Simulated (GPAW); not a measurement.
# Local fields in the dielectric function of BaS (Fm-3m), part 2 of 2

Aim: the dielectric function of BaS (Fm-3m), with and without local fields.

GPAW 26.7.0; PBE and many-body steps on it, plane waves.

So far. Step 4 (ALDA response): The static value is 4.76. Step 5 (RPA response, local-field cutoff (8×8×8 mesh, 86 bands …): The static value is 5.29.

**6. RPA response, fewer bands (8×8×8 mesh, 13 bands, screening to 50 eV, broadening 0.2 eV)**

Level of this step: linear response, RPA, on PBE, plane waves, PAW (GPAW).

The input, run.py:

```python
import json
import numpy as np
from gpaw.mpi import world
from gpaw.response.df import DielectricFunction

df = DielectricFunction('full.gpw',
    ecut=50,
    nbands=13,
    eta=0.2,
    frequencies={'type': 'nonlinear', 'domega0': 0.05, 'omega2': 10.0},
    intraband=False,
    txt='df.txt')
res = {'optical': {}, 'eels': []}
for d in 'x':
    y0, y = df.get_dielectric_function(direction=d, xc='RPA', filename=None)
    res['optical'][d] = [y0.real, y0.imag, y.real, y.imag]
res['w'] = df.get_frequencies()
for q_c in []:
    res['eels'].append(df.get_eels_spectrum(q_c=q_c, xc='RPA', filename=None))

if world.rank == 0:
    with open('result.json', 'w') as f:
        json.dump(res, f, default=lambda x: x.tolist())
```

Run with:

```sh
$ mpirun -n 8 gpaw python run.py
```

Numbers of over 12 decimals in the logs are rounded to 6 here.

The log of the run:

```text
Using integrator: PointIntegrator
NonLinearFrequencyDescriptor(from 0.000 to 35.077 eV, 287 points)
Nonperiodic BCs:  [False False False]
Using integrator: PointIntegrator
NonLinearFrequencyDescriptor(from 0.000 to 35.077 eV, 287 points)
Nonperiodic BCs:  [False False False]

Calculating chi0 body with:
    Ground state adapter containing:
    Number of spins: 1
    Number of kpoints: 512
    Number of irreducible kpoints: 29
    Number of completely occupied states: 8
    Number of partially occupied states: 8
    Occupied states memory: 1.6875 M / cpu

[...]
Ground state adapter containing:
    Number of spins: 1
    Number of kpoints: 512
    Number of irreducible kpoints: 29
    Number of completely occupied states: 8
    Number of partially occupied states: 8
    Occupied states memory: 1.6875 M / cpu

    Linear response parametrization:
    Number of frequency points: 287
    Planewave cutoff: 50.0
    Number of bands: 13
    Number of planewaves: 59
    Broadening (eta): 0.2
Integrating chi0 head and wings.

Symmetries of q_c:
    Direct symmetries (Uq -> q): 48
    Indirect symmetries (TUq -> q): 0
In total 48 allowed symmetries.

  [... matrices ...]
29 groups of equivalent kpoints. 94.3359375% reduction.

Integral kind: spectral function wings
```

Wall time 4.1 s (8 MPI ranks of Arm Neoverse V1, shared host); peak memory 1.1 GiB; 32 s of CPU time.

This step gave:

- ε at zero frequency: 4.199
- the same without local fields: 4.662

**7. RPA response, scissors (8×8×8 mesh, 86 bands, screening to 50 eV, broadening 0.2 eV)**

Edit run.py of step 6 so:

```diff
@@ -7,3 +7,3 @@
     ecut=50,
-    nbands=13,
+    nbands=86,
     eta=0.2,
@@ -11,2 +11,3 @@
     intraband=False,
+    eshift=0.5,
     txt='df.txt')
```

Run with:

```sh
$ mpirun -n 8 gpaw python run.py
```

The log of the run:

```text
Using integrator: PointIntegrator
NonLinearFrequencyDescriptor(from 0.000 to 88.113 eV, 380 points)
Nonperiodic BCs:  [False False False]
Using integrator: PointIntegrator
NonLinearFrequencyDescriptor(from 0.000 to 88.113 eV, 380 points)
Nonperiodic BCs:  [False False False]

Calculating chi0 body with:
    Ground state adapter containing:
    Number of spins: 1
    Number of kpoints: 512
    Number of irreducible kpoints: 29
    Number of completely occupied states: 8
    Number of partially occupied states: 8
    Occupied states memory: 1.6875 M / cpu

[...]
Ground state adapter containing:
    Number of spins: 1
    Number of kpoints: 512
    Number of irreducible kpoints: 29
    Number of completely occupied states: 8
    Number of partially occupied states: 8
    Occupied states memory: 1.6875 M / cpu

    Linear response parametrization:
    Number of frequency points: 380
    Planewave cutoff: 50.0
    Number of bands: 86
    Number of planewaves: 59
    Broadening (eta): 0.2
Integrating chi0 head and wings.

Symmetries of q_c:
    Direct symmetries (Uq -> q): 48
    Indirect symmetries (TUq -> q): 0
In total 48 allowed symmetries.

  [... matrices ...]
29 groups of equivalent kpoints. 94.3359375% reduction.

Integral kind: spectral function wings
```

The job ended after 5.7 s (8 MPI ranks; peak memory 2.3 GiB).

This step gave:

| Property | Result |
| --- | --- |
| ε at zero frequency | 4.246 |
| the same without local fields | 4.946 |

The static value is 4.25.

**8. RPA response, no empty band (8×8×8 mesh, 8 bands, screening to 30 eV, broadening 0.2 eV)**

Edit run.py of step 7 so:

```diff
@@ -6,4 +6,4 @@
 df = DielectricFunction('full.gpw',
-    ecut=50,
-    nbands=86,
+    ecut=30,
+    nbands=8,
     eta=0.2,
@@ -11,3 +11,2 @@
     intraband=False,
-    eshift=0.5,
     txt='df.txt')
```

Run with:

```sh
$ mpirun -n 8 gpaw python run.py
```

The log of the run:

```text
Using integrator: PointIntegrator
NonLinearFrequencyDescriptor(from 0.000 to 26.137 eV, 252 points)
Nonperiodic BCs:  [False False False]
Using integrator: PointIntegrator
NonLinearFrequencyDescriptor(from 0.000 to 26.137 eV, 252 points)
Nonperiodic BCs:  [False False False]

Calculating chi0 body with:
    Ground state adapter containing:
    Number of spins: 1
    Number of kpoints: 512
    Number of irreducible kpoints: 29
    Number of completely occupied states: 8
    Number of partially occupied states: 8
    Occupied states memory: 1.6875 M / cpu

[...]
Ground state adapter containing:
    Number of spins: 1
    Number of kpoints: 512
    Number of irreducible kpoints: 29
    Number of completely occupied states: 8
    Number of partially occupied states: 8
    Occupied states memory: 1.6875 M / cpu

    Linear response parametrization:
    Number of frequency points: 252
    Planewave cutoff: 30.0
    Number of bands: 8
    Number of planewaves: 27
    Broadening (eta): 0.2
Integrating chi0 head and wings.

Symmetries of q_c:
    Direct symmetries (Uq -> q): 48
    Indirect symmetries (TUq -> q): 0
In total 48 allowed symmetries.

  [... matrices ...]
29 groups of equivalent kpoints. 94.3359375% reduction.

Integral kind: spectral function wings
```

It took 3.7 s on 8 MPI ranks; peak memory 0.93 GiB.

This step gave:

```
ε at zero frequency           : 1
the same without local fields : 1
```

The run ended normally, though the input holds a fault or crude settings.

The fault put into this input: no empty band.

**9. The runs together**

Times are wall times on 8 MPI ranks of Arm Neoverse V1, shared host, good to a factor of about two.

```csv
run,ε(0),without local fields,time
RPA response,4.50,5.29,20 s
ALDA response,4.76,5.29,8.2 s
"RPA response, local-field cutoff (8×8×8 mesh, 86 bands, screening to 5 eV, broadening 0.2 eV)",5.29,5.29,6.8 s
"RPA response, fewer bands (8×8×8 mesh, 13 bands, screening to 50 eV, broadening 0.2 eV)",4.20,4.66,4.1 s
"RPA response, scissors (8×8×8 mesh, 86 bands, screening to 50 eV, broadening 0.2 eV)",4.25,4.95,5.7 s
```

**10. Outcome**

| Property | Result |
| --- | --- |
| RPA response | ε(0) 4.50 |
| ALDA response | ε(0) 4.76 |
| RPA response, local-field cutoff (8×8×8 mesh, 86 bands, screening to 5 eV, broadening 0.2 eV) | ε(0) 5.29 |
| RPA response, fewer bands (8×8×8 mesh, 13 bands, screening to 50 eV, broadening 0.2 eV) | ε(0) 4.20 |
| RPA response, scissors (8×8×8 mesh, 86 bands, screening to 50 eV, broadening 0.2 eV) | ε(0) 4.25 |

What this shows: In the optical limit the electronic ε(0) is 4.50, against 5.29 without local fields. ALDA response: ε(0) = 4.76. RPA response, local-field cutoff (8×8×8 mesh, 86 bands, screening to 5 eV, broadening 0.2 eV): ε(0) = 5.29. RPA response, fewer bands (8×8×8 mesh, 13 bands, screening to 50 eV, broadening 0.2 eV): ε(0) = 4.20. RPA response, scissors (8×8×8 mesh, 86 bands, screening to 50 eV, broadening 0.2 eV): ε(0) = 4.25. ε(0) converges slowly with a Γ-centred mesh, and this one is not shown settled. Unless a shift is named, the levels are those of the density functional, and only a kernel with a long-range part can bind an exciton.

[Paths, hosts, dates, memory and timing lines, banners, echoed tables and standing remarks are left out of the program output.]

[Logs are printed without paths, hosts, clocks, repeated set-up lines and the standing remarks that a program may print on its own settings, such as how far it seeks lower states.]

[Runs of the session that timed out or met a known fault of the program may be left out.]

[Hosts, paths, dates, database ids (printed as entryN), source tags and the programs' standing remarks are cut or masked in the printed files.]
